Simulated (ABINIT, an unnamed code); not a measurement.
# Germanium (Fd-3m): zone-centre phonons, part 2 of 3

Wanted: the vibrations of Germanium (Fd-3m) at Γ, by two programs.

ABINIT 10.8.3; DFT LDA, scalar-relativistic, plane waves, PseudoDojo norm-conserving pseudopotentials.

So far. Step 3 (Self-consistent run for the response): The cell stands at -2.0 GPa: the relaxation ran with a smoothed and higher cutoff, and the difference is a stress of the finite basis. The relaxed cell has a = 5.622 Å (conventional setting).

## Step 4: Zone-centre response

At q = 0 one unit cell holds all displacements. The response is solved for single atoms along the cell's directions, and symmetry skips those that follow from others. The crystal is treated as a metal, which screens a static field, so no field response is asked.

Contents of dfpt_gamma.abi:

```

# common to the responses
getwfk_filepath "gso_WFK"
kptopt 2
nqpt 1
qpt 0.0 0.0 0.0
asr 0
chneut 0

# displacements
rfphon 1
rfatpol 1 2
rfdir 1 1 1
tolvrs 1.0d-10
prtwf 0

# basis, mesh and filling
ecut 35.0
ngkpt 12 12 12
nshiftk 1
shiftk 0.0 0.0 0.0
istwfk *1
occopt 7
tsmear 0.01
nband 21
nstep 100
diemac 1000000.0
prtebands 0
prtgsr 0
useylm 1

# cell and atoms
acell 3*1.0 Angstrom
rprim 
    0.0 2.810954027 2.810954027
    2.810954027 0.0 2.810954027
    2.810954027 2.810954027 0.0
ntypat 1
znucl 32
natom 2
typat 1 1
xred 
    0.0 0.0 0.0
    0.25 0.25 0.25
pp_dirpath "./pseudo"
pseudos "Ge.upf"
```

Command:

```
OMP_NUM_THREADS=1 mpirun -n 4 abinit dfpt_gamma.abi > dfpt_gamma.log
```

Numbers of over 12 decimals in the logs are rounded to 6 here.

dfpt_gamma.abo, the main output file:

```text
[banners, grids, parts of the stress and lines that vanish by symmetry left out]
- input  file    -> dfpt_gamma.abi
- output file    -> dfpt_gamma.abo
- root for input  files -> dfpt_gammai
- root for output files -> dfpt_gammao

 Symmetries : space group Fd -3 m (#227); Bravais cF (face-center cubic)
================================================================================
 Values of the parameters that define the memory need of the present run (RF).
     intxc =       0      iscf =       7    lmnmax =      18     lnmax =       6
     mgfft =      45  mpssoang =       3    mqgrid =    3001     natom =       2
  nloc_mem =       1    nspden =       1   nspinor =       1    nsppol =       1
      nsym =      48    n1xccc =    2501    ntypat =       1    occopt =       7
   xclevel =       1
-    mband =          21        mffmem =           1         mkmem =         217
-   mkqmem =         217        mk1mem =         217           mpw =        2996
      nfft =       91125          nkpt =         868
- my_mband =          21
================================================================================
================================================================================

--------------------------------------------------------------------------------
------------- Echo of variables that govern the present computation ------------
--------------------------------------------------------------------------------
-
- outvars: echo of selected default values
-   iomode0 =  0 , fftalg0 =312 , wfoptalg0 =  0
-
- outvars: echo of global parameters not present in the input file
-  max_nthreads =    1
-
 -outvars: echo values of preprocessed input variables
 [... echo left out ...]
================================================================================

 chkinp: Checking input parameters for consistency.

================================================================================
== DATASET  1 ==================================================================
-   mpi_nproc: 4, omp_nthreads: 1 (-1 if OMP is not activated)

--- !DatasetInfo
iteration_state: {dtset: 1, }
dimensions: {natom: 2, nkpt: 868, mband: 21, nsppol: 1, nspinor: 1, nspden: 1, mpw: 2996, }
cutoff_energies: {ecut:  35.0, pawecutdg:  -1.0, }
electrons: {nelect:   2.80000000E+01, charge:   0.00000000E+00, occopt:   7.00000000E+00, tsmear:   1.00000000E-02, }
meta: {optdriver: 1, rfphon: 1, }
...

 mkfilename: getwfk from: gso_WFK

 Real(R)+Recip(G) space primitive vectors, cartesian coordinates (Bohr,Bohr^-1):
 R(1)=  0.0000000  5.3119333  5.3119333  G(1)= -0.0941277  0.0941277  0.0941277
 R(2)=  5.3119333  0.0000000  5.3119333  G(2)=  0.0941277 -0.0941277  0.0941277
 R(3)=  5.3119333  5.3119333  0.0000000  G(3)=  0.0941277  0.0941277 -0.0941277
 Unit cell volume ucvol=  2.9976976E+02 bohr^3
 Angles (23,13,12)=  6.00000000E+01  6.00000000E+01  6.00000000E+01 degrees
 setup1 : take into account q-point for computing boxcut.

 getcut: wavevector=  0.0000  0.0000  0.0000  ngfft=  45  45  45
         ecut(hartree)=     35.000   => boxcut(ratio)=   2.19931

--- Pseudopotential description ------------------------------------------------
- pspini: atom type   1  psp file is ./pseudo/Ge.upf

   1.69653809E+03                                ecore*ucvol(ha*bohr**3)
--------------------------------------------------------------------------------

 ==>  initialize data related to q vector <==

 The list of irreducible perturbations for this q vector is:
    1)    idir= 1    ipert=   1

================================================================================

 The perturbation idir=   2  ipert=   1 is
 symmetric of a previously calculated perturbation.
 So, its SCF calculation is not needed.

 The perturbation idir=   3  ipert=   1 is
 symmetric of a previously calculated perturbation.
 So, its SCF calculation is not needed.

 The perturbation idir=   1  ipert=   2 is
 symmetric of a previously calculated perturbation.
 So, its SCF calculation is not needed.

 The perturbation idir=   2  ipert=   2 is
 symmetric of a previously calculated perturbation.
 So, its SCF calculation is not needed.

 The perturbation idir=   3  ipert=   2 is
 symmetric of a previously calculated perturbation.
 So, its SCF calculation is not needed.

--------------------------------------------------------------------------------
 Perturbation wavevector (in red.coord.)   0.000000  0.000000  0.000000
 Perturbation : displacement of atom   1   along direction   1
 Found     2 symmetries that leave the perturbation invariant.

--------------------------------------------------------------------------------

--------------------------------------------------------------------------------

 dfpt_looppert : total number of electrons, from k and k+q
  fully or partially occupied states are    2.800000E+01 and    2.800000E+01.
 Initialisation of the first-order wave-functions :
  ireadwf=   0

--- !BeginCycle
iteration_state: {dtset: 1, }
solver: {iscf: 7, nstep: 100, nline: 4, wfoptalg: 0, }
tolerances: {tolvrs: 1.00E-10, }
...

     iter   2DEtotal(Ha)        deltaE(Ha) residm    vres2
-ETOT  1   14.732357474474     -4.058E+04 2.034E+01 3.298E+02
 ETOT  2   6.530227     -8.202E+00 2.284E-01 3.009E+02
 ETOT  3   6.425591     -1.046E-01 1.725E-02 1.038E+01
 ETOT  4   6.423688     -1.903E-03 1.418E-03 9.921E-02
 ETOT  5   6.423674     -1.456E-05 4.787E-04 5.007E-03
 ETOT  6   6.423672     -1.264E-06 8.890E-05 7.345E-04
 ETOT  7   6.423672     -2.530E-07 3.181E-05 1.322E-06
 ETOT  8   6.423672     -6.257E-10 6.015E-06 5.068E-08
 ETOT  9   6.423672      2.183E-10 2.274E-06 9.335E-10
 ETOT 10   6.423672     -3.638E-10 4.267E-07 4.863E-11

 At SCF step   10       vres2   =  4.86E-11 < tolvrs=  1.00E-10 =>converged.
================================================================================

 Mean square residual over all n,k,spin=   13.499E-11; max=  42.675E-08

 Thirteen components of 2nd-order total energy (hartree) are
 1,2,3: 0th-order hamiltonian combined with 1st-order wavefunctions
     kin0=   4.51304778E+04 eigvalue=   3.74934309E+03  local=  -1.39354880E+04
 4,5,6: 1st-order hamiltonian combined with 1st and 0th-order wfs
 loc psp =  -7.08638712E+03  Hartree=   2.87966648E+03     xc=  -5.71701180E+02
 note that "loc psp" includes a xc core correction that could be resolved
 7,8,9: eventually, occupation + non-local contributions
    edocc=   2.46086018E+01     enl0=   3.31331195E+03   enl1=  -7.40940504E+04
 1-9 gives the relaxation energy (to be shifted if some occ is /=2.0)
   erelax=  -4.05902187E+04
 10,11,12 Non-relaxation  contributions : frozen-wavefunctions and Ewald
 fr.local=   3.33777403E+03 fr.nonlo=   3.70442060E+04  Ewald=   1.54558207E+02
 13,14 Frozen wf xc core corrections (1) and (2)
 frxc 1  =  -7.86832680E+02  frxc 2 =   8.46936816E+02
 Resulting in :
 2DEtotal=    0.6423672137E+01 Ha. Also 2DEtotal=    0.174797023639E+03 eV
    (2DErelax=   -4.0590218741E+04 Ha. 2DEnonrelax=    4.0596642413E+04 Ha)
    (  non-var. 2DEtotal :    6.4236734293E+00 Ha)

================================================================================

 ---- first-order wavefunction calculations are completed ----

 ==> Compute Derivative Database <==

  2nd-order matrix (non-cartesian coordinates, masses not included,
   asr not included )
     j1       j2             matrix element
  dir pert dir pert     real part     imaginary part

   1    1   1    1         6.4236347315         0.0000000000
   1    1   2    1         3.2118173658         0.0000000000
   1    1   3    1         3.2118173658         0.0000000000
   1    1   1    2        -6.4225728555         0.0000000000
   1    1   2    2        -3.2112864278         0.0000000000
   1    1   3    2        -3.2112864278        -0.0000000000
   1    1   2    4         0.0000000000         0.0000000000
   1    1   3    4         0.0000000000         0.0000000000

   2    1   1    1         3.2118173658         0.0000000000
   2    1   2    1         6.4236347315         0.0000000000
   2    1   3    1         3.2118173658         0.0000000000
   2    1   1    2        -3.2112864278         0.0000000000
   2    1   2    2        -6.4225728555        -0.0000000000
   2    1   3    2        -3.2112864278        -0.0000000000
   2    1   1    4         0.0000000000         0.0000000000
   2    1   3    4         0.0000000000         0.0000000000

   3    1   1    1         3.2118173658         0.0000000000
   3    1   2    1         3.2118173658         0.0000000000
   3    1   3    1         6.4236347315         0.0000000000
   3    1   1    2        -3.2112864278        -0.0000000000
   3    1   2    2        -3.2112864278        -0.0000000000
   3    1   3    2        -6.4225728555         0.0000000000
   3    1   1    4         0.0000000000         0.0000000000
   3    1   2    4         0.0000000000         0.0000000000

   1    2   1    1        -6.4225728555        -0.0000000000
   1    2   2    1        -3.2112864278        -0.0000000000
   1    2   3    1        -3.2112864278         0.0000000000
   1    2   1    2         6.4236347315         0.0000000000
   1    2   2    2         3.2118173658         0.0000000000
   1    2   3    2         3.2118173658         0.0000000000
   1    2   2    4         0.0000000000         0.0000000000
   1    2   3    4         0.0000000000         0.0000000000

   2    2   1    1        -3.2112864278        -0.0000000000
   2    2   2    1        -6.4225728555         0.0000000000
   2    2   3    1        -3.2112864278         0.0000000000
   2    2   1    2         3.2118173658         0.0000000000
   2    2   2    2         6.4236347315         0.0000000000
   2    2   3    2         3.2118173658         0.0000000000
   2    2   1    4         0.0000000000         0.0000000000
   2    2   3    4         0.0000000000         0.0000000000

   3    2   1    1        -3.2112864278         0.0000000000
   3    2   2    1        -3.2112864278         0.0000000000
   3    2   3    1        -6.4225728555        -0.0000000000
   3    2   1    2         3.2118173658         0.0000000000
   3    2   2    2         3.2118173658         0.0000000000
   3    2   3    2         6.4236347315         0.0000000000
   3    2   1    4         0.0000000000         0.0000000000
   3    2   2    4         0.0000000000         0.0000000000

   1    4   2    1         0.0000000000         0.0000000000
   1    4   3    1         0.0000000000         0.0000000000
   1    4   2    2         0.0000000000         0.0000000000
   1    4   3    2         0.0000000000         0.0000000000

   2    4   1    1         0.0000000000         0.0000000000
   2    4   3    1         0.0000000000         0.0000000000
   2    4   1    2         0.0000000000         0.0000000000
   2    4   3    2         0.0000000000         0.0000000000

   3    4   1    1         0.0000000000         0.0000000000
   3    4   2    1         0.0000000000         0.0000000000
   3    4   1    2         0.0000000000         0.0000000000
   3    4   2    2         0.0000000000         0.0000000000

  Dynamical matrix, in cartesian coordinates,
   if specified in the inputs, asr has been imposed
     j1       j2             matrix element
  dir pert dir pert     real part    imaginary part

   1    1   1    1         0.1138270870         0.0000000000
   1    1   2    1        -0.0000000000         0.0000000000
   1    1   3    1         0.0000000000         0.0000000000
   1    1   1    2        -0.1138082705        -0.0000000000
   1    1   2    2        -0.0000000000         0.0000000000
   1    1   3    2         0.0000000000        -0.0000000000

   2    1   1    1         0.0000000000         0.0000000000
   2    1   2    1         0.1138270870         0.0000000000
   2    1   3    1         0.0000000000         0.0000000000
   2    1   1    2        -0.0000000000         0.0000000000
   2    1   2    2        -0.1138082705         0.0000000000
   2    1   3    2         0.0000000000        -0.0000000000

   3    1   1    1         0.0000000000         0.0000000000
   3    1   2    1         0.0000000000         0.0000000000
   3    1   3    1         0.1138270870         0.0000000000
   3    1   1    2         0.0000000000        -0.0000000000
   3    1   2    2         0.0000000000        -0.0000000000
   3    1   3    2        -0.1138082705         0.0000000000

   1    2   1    1        -0.1138082705         0.0000000000
   1    2   2    1        -0.0000000000        -0.0000000000
   1    2   3    1         0.0000000000         0.0000000000
   1    2   1    2         0.1138270870         0.0000000000
   1    2   2    2        -0.0000000000         0.0000000000
   1    2   3    2         0.0000000000         0.0000000000

   2    2   1    1        -0.0000000000        -0.0000000000
   2    2   2    1        -0.1138082705        -0.0000000000
   2    2   3    1         0.0000000000         0.0000000000
   2    2   1    2         0.0000000000         0.0000000000
   2    2   2    2         0.1138270870         0.0000000000
   2    2   3    2         0.0000000000         0.0000000000

   3    2   1    1         0.0000000000         0.0000000000
   3    2   2    1         0.0000000000         0.0000000000
   3    2   3    1        -0.1138082705        -0.0000000000
   3    2   1    2         0.0000000000         0.0000000000
   3    2   2    2         0.0000000000         0.0000000000
   3    2   3    2         0.1138270870         0.0000000000

  Phonon wavevector (reduced coordinates) :  0.00000  0.00000  0.00000
 Phonon energies in Hartree :
   1.192315E-05  1.192315E-05  1.192315E-05  1.311419E-03  1.311419E-03
   1.311419E-03
 Phonon frequencies in cm-1    :
-  2.616829E+00  2.616829E+00  2.616829E+00  2.878233E+02  2.878233E+02
-  2.878233E+02

== END DATASET(S) ==============================================================
================================================================================

 -outvars: echo values of variables after computation
            acell      1.8897261259E+00  1.8897261259E+00  1.8897261259E+00 Bohr
           etotal      6.4236721371E+00
            fcart      0.0000000000E+00  0.0000000000E+00  0.0000000000E+00
           strten      0.0000000000E+00  0.0000000000E+00  0.0000000000E+00
================================================================================
```

Read from the output:

* largest acoustic frequency at the zone centre before the sum rule: 2.62 cm⁻¹
* highest optical zone-centre mode (no LO-TO term): 287.8 cm⁻¹
* lowest optical zone-centre mode: 287.8 cm⁻¹

The acoustic modes at Γ come out as far as 2.6 cm⁻¹ from zero, where they should vanish, a small numerical error.

## Step 5: Zone-centre analysis

anaddb reads the merged derivatives and imposes the acoustic sum rule.

Contents of anaddb.abi:

```
ddb_filepath "gamma_DDB"
output_file "anaddb.abo"
outdata_prefix "anaddb"
asr 1
chneut 1
enunit 2
eivec 1
nph1l 1
qph1l 0.0 0.0 0.0 1.0
```

Contents of mrgddb.in:

```
gamma_DDB
merged
2
dfpt_gammao_DDB
gso_DDB
```

Command:

```
mrgddb < mrgddb.in > mrgddb.log
OMP_NUM_THREADS=1 anaddb anaddb.abi > anaddb.log
```

anaddb.abo, the main output file:

```text
-outvars_anaddb: echo values of input variables ----------------------

 Miscellaneous information :
      enunit         2
       eivec         1
         asr         1
 First list of wavevector (reduced coord.) :
       nph1l         1
       qph1l
                     0.00000000E+00  0.00000000E+00  0.00000000E+00    1.000E+00

================================================================================

 read the DDB information and perform some checks

  ==== Info on the Cryst% object ====
 Real(R)+Recip(G) space primitive vectors, cartesian coordinates (Bohr,Bohr^-1):
 R(1)=  0.0000000  5.3119333  5.3119333  G(1)= -0.0941277  0.0941277  0.0941277
 R(2)=  5.3119333  0.0000000  5.3119333  G(2)=  0.0941277 -0.0941277  0.0941277
 R(3)=  5.3119333  5.3119333  0.0000000  G(3)=  0.0941277  0.0941277 -0.0941277
 Unit cell volume ucvol=  2.9976976E+02 bohr^3
 Angles (23,13,12)=  6.00000000E+01  6.00000000E+01  6.00000000E+01 degrees
 Time-reversal symmetry is present
 Reduced atomic positions [iatom, xred, symbol]:
    1)    0.0000000  0.0000000  0.0000000  Ge
    2)    0.2500000  0.2500000  0.2500000  Ge

 DDB file with 3 blocks has been read.

================================================================================

 Treat the first list of vectors

  Phonon wavevector (reduced coordinates) :  0.00000  0.00000  0.00000
 Phonon energies in Hartree :
   0.000000E+00  0.000000E+00  0.000000E+00  1.311365E-03  1.311365E-03
   1.311365E-03
 Phonon energies in meV     :
-  0.000000E+00  0.000000E+00  0.000000E+00  3.568406E+01  3.568406E+01
-  3.568406E+01
 Phonon frequencies in cm-1    :
-  0.000000E+00  0.000000E+00  0.000000E+00  2.878114E+02  2.878114E+02
-  2.878114E+02
 Phonon frequencies in Thz     :
-  0.000000E+00  0.000000E+00  0.000000E+00  8.628368E+00  8.628368E+00
-  8.628368E+00
 Phonon energies in Kelvin  :
-  0.000000E+00  0.000000E+00  0.000000E+00  4.140964E+02  4.140964E+02
-  4.140964E+02

 Eigendisplacements
 (will be given, for each mode : in cartesian coordinates
   for each atom the real part of the displacement vector,
   then the imaginary part of the displacement vector - absolute values smaller than 1.0d-7 are set to zero)
  Mode number    1   Energy    0.000000E+00
 Attention : low frequency mode.
   (Could be unstable or acoustic mode)
-  1  0.00000000E+00  0.00000000E+00 -1.94359929E-03
-     0.00000000E+00  0.00000000E+00  0.00000000E+00
-  2  0.00000000E+00  0.00000000E+00 -1.94359929E-03
-     0.00000000E+00  0.00000000E+00  0.00000000E+00
  Mode number    2   Energy    0.000000E+00
 Attention : low frequency mode.
   (Could be unstable or acoustic mode)
-  1  0.00000000E+00 -1.94359929E-03  0.00000000E+00
-     0.00000000E+00  0.00000000E+00  0.00000000E+00
-  2  0.00000000E+00 -1.94359929E-03  0.00000000E+00
-     0.00000000E+00  0.00000000E+00  0.00000000E+00
  Mode number    3   Energy    0.000000E+00
 Attention : low frequency mode.
   (Could be unstable or acoustic mode)
-  1  1.94359929E-03  0.00000000E+00  0.00000000E+00
-     0.00000000E+00  0.00000000E+00  0.00000000E+00
-  2  1.94359929E-03  0.00000000E+00  0.00000000E+00
-     0.00000000E+00  0.00000000E+00  0.00000000E+00
  Mode number    4   Energy    1.311365E-03
-  1  0.00000000E+00 -2.76374479E-07 -1.94359927E-03
-     0.00000000E+00  0.00000000E+00  0.00000000E+00
-  2  0.00000000E+00  2.76374479E-07  1.94359927E-03
-     0.00000000E+00  0.00000000E+00  0.00000000E+00
  Mode number    5   Energy    1.311365E-03
-  1  2.06751042E-07 -1.94359926E-03  2.76384005E-07
-     0.00000000E+00  0.00000000E+00  0.00000000E+00
-  2 -2.06751042E-07  1.94359926E-03 -2.76384005E-07
-     0.00000000E+00  0.00000000E+00  0.00000000E+00
  Mode number    6   Energy    1.311365E-03
-  1  1.94359928E-03  2.06763775E-07  0.00000000E+00
-     0.00000000E+00  0.00000000E+00  0.00000000E+00
-  2 -1.94359928E-03 -2.06763775E-07  0.00000000E+00
-     0.00000000E+00  0.00000000E+00  0.00000000E+00

 Analysis of degeneracies and characters (maximum tolerance=1.00E-06 a.u.)
 For each vibration mode, or group of modes if degenerate,
 the characters are given for each symmetry operation (see the list in the log file).
 Symmetry characters of vibration mode #   1
       degenerate with vibration modes #   2 to    3
  3.0 -3.0 -1.0  1.0 -1.0  1.0 -1.0  1.0  1.0 -1.0 -1.0  1.0  1.0 -1.0 -1.0  1.0
  0.0 -0.0  0.0 -0.0 -0.0  0.0 -0.0  0.0  1.0 -1.0 -1.0  1.0 -1.0  1.0  1.0 -1.0
  0.0 -0.0  0.0 -0.0 -0.0  0.0  0.0 -0.0  1.0 -1.0  1.0 -1.0 -1.0  1.0 -1.0  1.0
 Symmetry characters of vibration mode #   4
       degenerate with vibration modes #   5 to    6
  3.0  3.0 -1.0 -1.0 -1.0 -1.0 -1.0 -1.0  1.0  1.0 -1.0 -1.0  1.0  1.0 -1.0 -1.0
  0.0  0.0 -0.0 -0.0  0.0  0.0 -0.0 -0.0  1.0  1.0 -1.0 -1.0 -1.0 -1.0  1.0  1.0
  0.0  0.0  0.0  0.0 -0.0 -0.0 -0.0 -0.0  1.0  1.0  1.0  1.0 -1.0 -1.0 -1.0 -1.0
-
```

No LO-TO term; unit eigenvectors of the mass-weighted matrix, from anaddb's displacements. Modes at Γ:

```csv
mode,frequency (cm⁻¹),symmetry
1,0.0,acoustic
2,0.0,acoustic
3,0.0,acoustic
4,287.8,T2g
5,287.8,T2g
6,287.8,T2g
```

Displacements in mode 4 (287.8 cm⁻¹), the largest set to 1:
```
Ge1  0.00  0.00 -1.00
Ge2  0.00  0.00  1.00
```

The rule moves no optical mode by more than 0.1 cm⁻¹.

(Part 2 of 3 ends here.)

[Host names and launcher messages were left out of these logs when they were recorded.]

[Logs are printed without paths, hosts, clocks, repeated set-up lines and the standing remarks that a program may print on its own settings, such as how far it seeks lower states.]

[Hosts, paths, dates, database ids (printed as entryN), source tags and the programs' standing remarks are cut or masked in the printed files.]
